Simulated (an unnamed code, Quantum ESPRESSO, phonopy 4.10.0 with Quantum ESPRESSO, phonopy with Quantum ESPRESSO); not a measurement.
# Dysprosium (P6_3/mmc): what a setting does to phonons from forces, part 2 of 2

Which setting is enough for the force constants of Dysprosium (P6_3/mmc)?

Quantum ESPRESSO 7.5; DFT PBEsol, scalar-relativistic, plane waves, PseudoDojo norm-conserving, 4f in core pseudopotentials (first level; the others are named where they enter).

So far, highest optical zone-centre mode (no LO-TO term) (cm⁻¹): 109 in steps 5, 7 and 10.

## (11) Side by side: Quantum ESPRESSO PBEsol PseudoDojo 38 (own cell), shift 0.02 A and Quantum ESPRESSO PBEsol PseudoDojo 38, shift 0.005 A

Modes are paired by rank here, not by symmetry.

Numbers from this step:

```
root-mean-square difference : 0.01 cm⁻¹
largest difference          : 0.02 cm⁻¹
```

Mode numbers are those of the first run; the acoustic modes at Γ are left out. Frequencies side by side, by row:

| q (reciprocal lattice) | mode | Quantum ESPRESSO PBEsol PseudoDojo 38 (own cell), shift 0.02 A (cm⁻¹) | Quantum ESPRESSO PBEsol PseudoDojo 38, shift 0.005 A (cm⁻¹) |
| --- | --- | --- | --- |
| 0 0 0 | 4 | 63.19 | 63.18 |
| 0 0 0 | 5 | 63.19 | 63.18 |
| 0 0 0 | 6 | 108.9 | 109 |

The largest difference on the solved modes is 0.02 cm⁻¹, 0.018 % of the first level's highest frequency.

## (12) Displaced cells, shift 0.05 Å

The input, forces.py:

```python
import os
import numpy as np
from ase.io import read, write
from ase.calculators.espresso import Espresso, EspressoProfile
from glob import glob

def calculator(label):
    return Espresso(profile=EspressoProfile(command='mpirun -n 4 pw.x -nk 4', pseudo_dir=os.path.abspath('pseudo')), directory=label,
                    pseudopotentials={'Dy': 'Dy.upf'}, kpts=(15, 15, 8),
                    input_data=dict(ecutwfc=38.0, ecutrho=152.0, occupations='smearing', smearing='fd', degauss=0.00735, conv_thr=1e-10,
                                    mixing_beta=0.7, electron_maxstep=200, tprnfor=True, tstress=False, disk_io='none', input_dft='pbesol'))

forces = []
for name in sorted(glob('POSCAR-*')):
    atoms = read(name, format='vasp')
    atoms.calc = calculator(name.replace('POSCAR', 'disp'))
    forces.append(atoms.get_forces())
    print(name, 'energy', round(atoms.get_potential_energy(), 6), 'eV  largest force', round(float(abs(forces[-1]).max()), 5), 'eV/A', flush=True)
np.save('forces.npy', np.array(forces))
```

The input, POSCAR:

```
Dy
 1.0000000000000000
     3.5244087687529784    0.0000000000000000    0.0000000000000000
    -1.7622043843764892    3.0522275270607140    0.0000000000000000
     0.0000000000000000    0.0000000000000000    5.5425045999999991
 Dy 
   2
Direct
  0.3333333333333333  0.6666666666666666  0.2500000000000000
  0.6666666666666666  0.3333333333333333  0.7499999999999999
```

The input, displace.py:

```python
import phonopy
from phonopy.interface.calculator import read_crystal_structure, write_supercells_with_displacements

cell, info = read_crystal_structure('POSCAR', interface_mode='vasp')
ph = phonopy.Phonopy(cell, supercell_matrix=[1, 1, 1], primitive_matrix='P')
ph.generate_displacements(distance=0.05)
write_supercells_with_displacements('vasp', ph.supercell, ph.supercells_with_displacements)
ph.save('phonopy_disp.yaml')
print(len(ph.supercells_with_displacements), 'displaced supercells of', len(ph.supercell), 'atoms')
```

Launch:

```
$ python displace.py
$ python forces.py
```

The log of the run:

```text
POSCAR-001 energy -2357.003453 eV  largest force 0.15005 eV/A
```

The largest force component is 0.15 eV/Å.

## (13) Force constants by phonopy, shift 0.05 Å

The input, phonons.py:

```python
import numpy as np
import phonopy

ph = phonopy.load('phonopy_disp.yaml', produce_fc=False, is_nac=False)
f = np.load('forces.npy')
ph.forces = f - f.mean(axis=1, keepdims=True)
ph.produce_force_constants()
ph.symmetrize_force_constants()
ph.run_qpoints([[0, 0, 0]])
print('THz', np.round(ph.qpoints.frequencies[0], 3))
ph.set_irreps([0, 0, 0], degeneracy_tolerance=0.05)
ph.show_irreps()
```

Launch:

```
$ python phonons.py
```

The log of the run:

```text
THz [-0.     0.     0.     1.896  1.896  3.271]

-------------------------------
  Irreducible representations
-------------------------------
q-point: [0. 0. 0.]
Point group: 6/mmm
Point group at q-point: 6/mmm

Original rotation matrices:

     1         2         3         4         5         6
 --------  --------  --------  --------  --------  --------
  1  0  0  -1  0  0   1 -1  0  -1  1  0   0 -1  0   0  1  0
  0  1  0   0 -1  0   1  0  0  -1  0  0   1 -1  0  -1  1  0
  0  0  1   0  0 -1   0  0  1   0  0 -1   0  0  1   0  0 -1

     7         8         9        10        11        12
 --------  --------  --------  --------  --------  --------
[...]
13        14        15        16        17        18
 --------  --------  --------  --------  --------  --------
[...]
19        20        21        22        23        24
[...]
Transformation matrix:

 1.000  0.000  0.000
 0.000  1.000  0.000
 0.000  0.000  1.000

Rotation matrices after transformation matrix:

     E         i        C6        S3        C3        S6
[...]
C2        sgh       C3        S6        C6        S3
[...]
C2''       sgv       C2'       sgd      C2''       sgv
 --------  --------  --------  --------  --------  --------
[...]
C2'       sgd      C2''       sgv       C2'       sgd
 --------  --------  --------  --------  --------  --------
[...]
1  0  0  -1  0  0   1 -1  0  -1  1  0   0 -1  0   0  1  0
  0  0 -1   0  0  1   0  0 -1   0  0  1   0  0 -1   0  0  1

Character table:

  1 (  -0.000): Not found. Try adjusting tolerance value in IRREPS.
    ( 3,   0.0) ( 3, 180.0) ( 2,   0.0) ( 2, 180.0) ( 0,   0.0) ( 0,   0.0)
    ( 1, 180.0) ( 1,   0.0) ( 0,   0.0) ( 0,   0.0) ( 2,   0.0) ( 2, 180.0)
    ( 1, 180.0) ( 1,   0.0) ( 1, 180.0) ( 1,   0.0) ( 1, 180.0) ( 1,   0.0)
[...]
4 (   1.896): E2g
[...]
6 (   3.271): B1g
[...]
( 1, 180.0) ( 1, 180.0) ( 1,   0.0) ( 1,   0.0) ( 1, 180.0) ( 1, 180.0)
    ( 1,   0.0) ( 1,   0.0) ( 1, 180.0) ( 1, 180.0) ( 1,   0.0) ( 1,   0.0)
```

The highest optical mode goes from 108.9 cm⁻¹ in the first run to 109.1 cm⁻¹ in the same cell.

## (14) The two compared: Quantum ESPRESSO PBEsol PseudoDojo 38 (own cell), shift 0.02 A and Quantum ESPRESSO PBEsol PseudoDojo 38, shift 0.05 A

Modes are paired by rank here, not by symmetry.

Numbers from this step:

```
root-mean-square difference : 0.1 cm⁻¹
largest difference          : 0.16 cm⁻¹
```

Mode numbers are those of the first run; the acoustic modes at Γ are left out. Frequencies side by side, by row:

| q (reciprocal lattice) | mode | Quantum ESPRESSO PBEsol PseudoDojo 38 (own cell), shift 0.02 A (cm⁻¹) | Quantum ESPRESSO PBEsol PseudoDojo 38, shift 0.05 A (cm⁻¹) |
| --- | --- | --- | --- |
| 0 0 0 | 4 | 63.19 | 63.25 |
| 0 0 0 | 5 | 63.19 | 63.25 |
| 0 0 0 | 6 | 108.9 | 109.1 |

The largest difference on the solved modes is 0.16 cm⁻¹, 0.15 % of the first level's highest frequency.

## (15) Forces on displaced atoms, shift 0.1 Å

forces.py is that of step 12.

POSCAR is that of step 12.

Changes to displace.py since step 12:

```diff
@@ -5,3 +5,3 @@
 ph = phonopy.Phonopy(cell, supercell_matrix=[1, 1, 1], primitive_matrix='P')
-ph.generate_displacements(distance=0.05)
+ph.generate_displacements(distance=0.1)
 write_supercells_with_displacements('vasp', ph.supercell, ph.supercells_with_displacements)
```

Launch:

```
$ python displace.py
$ python forces.py
```

The log of the run:

```text
POSCAR-001 energy -2356.992608 eV  largest force 0.30337 eV/A
```

The largest force component is 0.30 eV/Å.

## (16) Force constants by phonopy, shift 0.1 Å

phonons.py is that of step 13.

Launch:

```
$ python phonons.py
```

The log of the run:

```text
THz [-0.     0.     0.     1.902  1.902  3.288]

-------------------------------
  Irreducible representations
-------------------------------
q-point: [0. 0. 0.]
Point group: 6/mmm
Point group at q-point: 6/mmm

Original rotation matrices:

     1         2         3         4         5         6
 --------  --------  --------  --------  --------  --------
  1  0  0  -1  0  0   1 -1  0  -1  1  0   0 -1  0   0  1  0
  0  1  0   0 -1  0   1  0  0  -1  0  0   1 -1  0  -1  1  0
  0  0  1   0  0 -1   0  0  1   0  0 -1   0  0  1   0  0 -1

     7         8         9        10        11        12
 --------  --------  --------  --------  --------  --------
[...]
13        14        15        16        17        18
 --------  --------  --------  --------  --------  --------
[...]
19        20        21        22        23        24
[...]
Transformation matrix:

 1.000  0.000  0.000
 0.000  1.000  0.000
 0.000  0.000  1.000

Rotation matrices after transformation matrix:

     E         i        C6        S3        C3        S6
[...]
C2        sgh       C3        S6        C6        S3
[...]
C2''       sgv       C2'       sgd      C2''       sgv
 --------  --------  --------  --------  --------  --------
[...]
C2'       sgd      C2''       sgv       C2'       sgd
 --------  --------  --------  --------  --------  --------
[...]
1  0  0  -1  0  0   1 -1  0  -1  1  0   0 -1  0   0  1  0
  0  0 -1   0  0  1   0  0 -1   0  0  1   0  0 -1   0  0  1

Character table:

  1 (   0.000): Not found. Try adjusting tolerance value in IRREPS.
    ( 3,   0.0) ( 3, 180.0) ( 2,   0.0) ( 2, 180.0) ( 0,   0.0) ( 0,   0.0)
    ( 1, 180.0) ( 1,   0.0) ( 0,   0.0) ( 0,   0.0) ( 2,   0.0) ( 2, 180.0)
    ( 1, 180.0) ( 1,   0.0) ( 1, 180.0) ( 1,   0.0) ( 1, 180.0) ( 1,   0.0)
[...]
4 (   1.902): E2g
[...]
6 (   3.288): B1g
[...]
( 1, 180.0) ( 1, 180.0) ( 1,   0.0) ( 1,   0.0) ( 1, 180.0) ( 1, 180.0)
    ( 1,   0.0) ( 1,   0.0) ( 1, 180.0) ( 1, 180.0) ( 1,   0.0) ( 1,   0.0)
```

The highest optical mode goes from 108.9 cm⁻¹ in the first run to 109.7 cm⁻¹ in the same cell.

## (17) The two compared: Quantum ESPRESSO PBEsol PseudoDojo 38 (own cell), shift 0.02 A and Quantum ESPRESSO PBEsol PseudoDojo 38, shift 0.1 A

Modes are paired by rank here, not by symmetry.

Worked out from the results:

```
root-mean-square difference : 0.49 cm⁻¹
largest difference          : 0.75 cm⁻¹
```

Mode numbers are those of the first run; the acoustic modes at Γ are left out. Frequencies side by side, by row:

| q (reciprocal lattice) | mode | Quantum ESPRESSO PBEsol PseudoDojo 38 (own cell), shift 0.02 A (cm⁻¹) | Quantum ESPRESSO PBEsol PseudoDojo 38, shift 0.1 A (cm⁻¹) |
| --- | --- | --- | --- |
| 0 0 0 | 4 | 63.19 | 63.46 |
| 0 0 0 | 5 | 63.19 | 63.46 |
| 0 0 0 | 6 | 108.9 | 109.7 |

The largest difference on the solved modes is 0.75 cm⁻¹, 0.69 % of the first level's highest frequency.

## (18) Displaced cells, shift 0.2 Å

forces.py is that of step 15.

POSCAR is that of step 15.

Changes to displace.py since step 15:

```diff
@@ -5,3 +5,3 @@
 ph = phonopy.Phonopy(cell, supercell_matrix=[1, 1, 1], primitive_matrix='P')
-ph.generate_displacements(distance=0.1)
+ph.generate_displacements(distance=0.2)
 write_supercells_with_displacements('vasp', ph.supercell, ph.supercells_with_displacements)
```

Launch:

```
$ python displace.py
$ python forces.py
```

The log of the run:

```text
POSCAR-001 energy -2356.948196 eV  largest force 0.63011 eV/A
```

The largest force component is 0.63 eV/Å.

## (19) From forces to phonons, shift 0.2 Å

phonons.py is that of step 16.

Launch:

```
$ python phonons.py
```

The log of the run:

```text
THz [0.    0.    0.    1.92  1.92  3.351]

-------------------------------
  Irreducible representations
-------------------------------
q-point: [0. 0. 0.]
Point group: 6/mmm
Point group at q-point: 6/mmm

Original rotation matrices:

     1         2         3         4         5         6
 --------  --------  --------  --------  --------  --------
  1  0  0  -1  0  0   1 -1  0  -1  1  0   0 -1  0   0  1  0
  0  1  0   0 -1  0   1  0  0  -1  0  0   1 -1  0  -1  1  0
  0  0  1   0  0 -1   0  0  1   0  0 -1   0  0  1   0  0 -1

     7         8         9        10        11        12
 --------  --------  --------  --------  --------  --------
[...]
13        14        15        16        17        18
 --------  --------  --------  --------  --------  --------
[...]
19        20        21        22        23        24
[...]
Transformation matrix:

 1.000  0.000  0.000
 0.000  1.000  0.000
 0.000  0.000  1.000

Rotation matrices after transformation matrix:

     E         i        C6        S3        C3        S6
[...]
C2        sgh       C3        S6        C6        S3
[...]
C2''       sgv       C2'       sgd      C2''       sgv
 --------  --------  --------  --------  --------  --------
[...]
C2'       sgd      C2''       sgv       C2'       sgd
 --------  --------  --------  --------  --------  --------
[...]
1  0  0  -1  0  0   1 -1  0  -1  1  0   0 -1  0   0  1  0
  0  0 -1   0  0  1   0  0 -1   0  0  1   0  0 -1   0  0  1

Character table:

  1 (   0.000): Not found. Try adjusting tolerance value in IRREPS.
    ( 3,   0.0) ( 3, 180.0) ( 2,   0.0) ( 2, 180.0) ( 0,   0.0) ( 0,   0.0)
    ( 1, 180.0) ( 1,   0.0) ( 0,   0.0) ( 0,   0.0) ( 2,   0.0) ( 2, 180.0)
    ( 1, 180.0) ( 1,   0.0) ( 1, 180.0) ( 1,   0.0) ( 1, 180.0) ( 1,   0.0)
[...]
4 (   1.920): E2g
[...]
6 (   3.351): B1g
[...]
( 1, 180.0) ( 1, 180.0) ( 1,   0.0) ( 1,   0.0) ( 1, 180.0) ( 1, 180.0)
    ( 1,   0.0) ( 1,   0.0) ( 1, 180.0) ( 1, 180.0) ( 1,   0.0) ( 1,   0.0)
```

The highest optical mode goes from 108.9 cm⁻¹ in the first run to 111.8 cm⁻¹ in the same cell.

## (20) The two compared: Quantum ESPRESSO PBEsol PseudoDojo 38 (own cell), shift 0.02 A and Quantum ESPRESSO PBEsol PseudoDojo 38, shift 0.2 A

Modes are paired by rank here, not by symmetry.

Numbers from this step:

* root-mean-square difference: 1.78 cm⁻¹
* largest difference: 2.84 cm⁻¹

Mode numbers are those of the first run; the acoustic modes at Γ are left out. Frequencies side by side, by row:

| q (reciprocal lattice) | mode | Quantum ESPRESSO PBEsol PseudoDojo 38 (own cell), shift 0.02 A (cm⁻¹) | Quantum ESPRESSO PBEsol PseudoDojo 38, shift 0.2 A (cm⁻¹) |
| --- | --- | --- | --- |
| 0 0 0 | 4 | 63.19 | 64.05 |
| 0 0 0 | 5 | 63.19 | 64.05 |
| 0 0 0 | 6 | 108.9 | 111.8 |

The largest difference on the solved modes is 2.8 cm⁻¹, 2.6 % of the first level's highest frequency.

## (21) The ladder

Results are set side by side.

Optical modes at the zone centre, no LO-TO term. Levels:

| level | volume (Å³/atom) | highest (cm⁻¹) | median (cm⁻¹) | lowest optical (cm⁻¹) | imaginary modes |
| --- | --- | --- | --- | --- | --- |
| Quantum ESPRESSO PBEsol PseudoDojo 38 (own cell), shift 0.02 A | 29.81 | 108.9 | 63.2 | 63.2 | 0 |
| Quantum ESPRESSO PBEsol PseudoDojo 38, shift 0.001 A | 29.81 | 108.5 | 63.2 | 63.2 | 0 |
| Quantum ESPRESSO PBEsol PseudoDojo 38, shift 0.005 A | 29.81 | 109 | 63.2 | 63.2 | 0 |
| Quantum ESPRESSO PBEsol PseudoDojo 38, shift 0.05 A | 29.81 | 109.1 | 63.2 | 63.2 | 0 |
| Quantum ESPRESSO PBEsol PseudoDojo 38, shift 0.1 A | 29.81 | 109.7 | 63.5 | 63.5 | 0 |
| Quantum ESPRESSO PBEsol PseudoDojo 38, shift 0.2 A | 29.81 | 111.8 | 64 | 64 | 0 |

The highest mode spans 108.5 to 111.8 cm⁻¹ over the rows.

## (22) Outcome

```yaml
space_group_after_relaxation: P6_3/mmc
highest_and_lowest_optical_mode_quantum_espresso_pbesol_pseudodojo_38_own_cell_shift_0p02_a: 109 and 63 cm⁻¹
highest_and_lowest_optical_mode_quantum_espresso_pbesol_pseudodojo_38_shift_0p001_a: 108 and 63 cm⁻¹
highest_and_lowest_optical_mode_quantum_espresso_pbesol_pseudodojo_38_shift_0p005_a: 109 and 63 cm⁻¹
highest_and_lowest_optical_mode_quantum_espresso_pbesol_pseudodojo_38_shift_0p05_a: 109 and 63 cm⁻¹
highest_and_lowest_optical_mode_quantum_espresso_pbesol_pseudodojo_38_shift_0p1_a: 110 and 64 cm⁻¹
highest_and_lowest_optical_mode_quantum_espresso_pbesol_pseudodojo_38_shift_0p2_a: 112 and 64 cm⁻¹
highest_optical_zone_centre_mode_no_lo_to_term_first_level: 108.9 cm⁻¹
```

Of the settings tried, shift 0.001 Å, shift 0.005 Å, shift 0.05 Å and shift 0.1 Å hold all modes within 1 cm⁻¹ of the first run, whose highest mode lies at 109 cm⁻¹. With Quantum ESPRESSO PBEsol the optical modes of Dysprosium at the zone centre run from 63 to 109 cm⁻¹, so it is stable at Γ. The rows at large shifts hold anharmonic terms. No row of the table has an imaginary mode at the zone centre; other wavevectors were not solved. Against the first run, shift 0.005 Å comes nearest (0.0 cm⁻¹ at most) and shift 0.2 Å is farthest (2.8 cm⁻¹). The first run is the reference of this series, not a converged limit; all members share its relaxed cell. Only the limit of small shifts gives harmonic frequencies; anharmonic terms grow as the square of the shift, soonest in soft modes. Linewidths and thermal expansion are left out. Spin-orbit coupling is left out, which can matter for the heavy elements here. In a metal the frequencies hang on the k mesh and the smearing, most of all near Kohn anomalies. The 4f electrons are frozen in the core as for a trivalent ion, in files made for PBE, so their moments and any magnetic order are left out.

[Host names and launcher messages were left out of these logs when they were recorded.]

[Logs are printed without paths, hosts, clocks, repeated set-up lines and the standing remarks that a program may print on its own settings, such as how far it seeks lower states.]

[Hosts, paths, dates, database ids (printed as entryN), source tags and the programs' standing remarks are cut or masked in the printed files.]
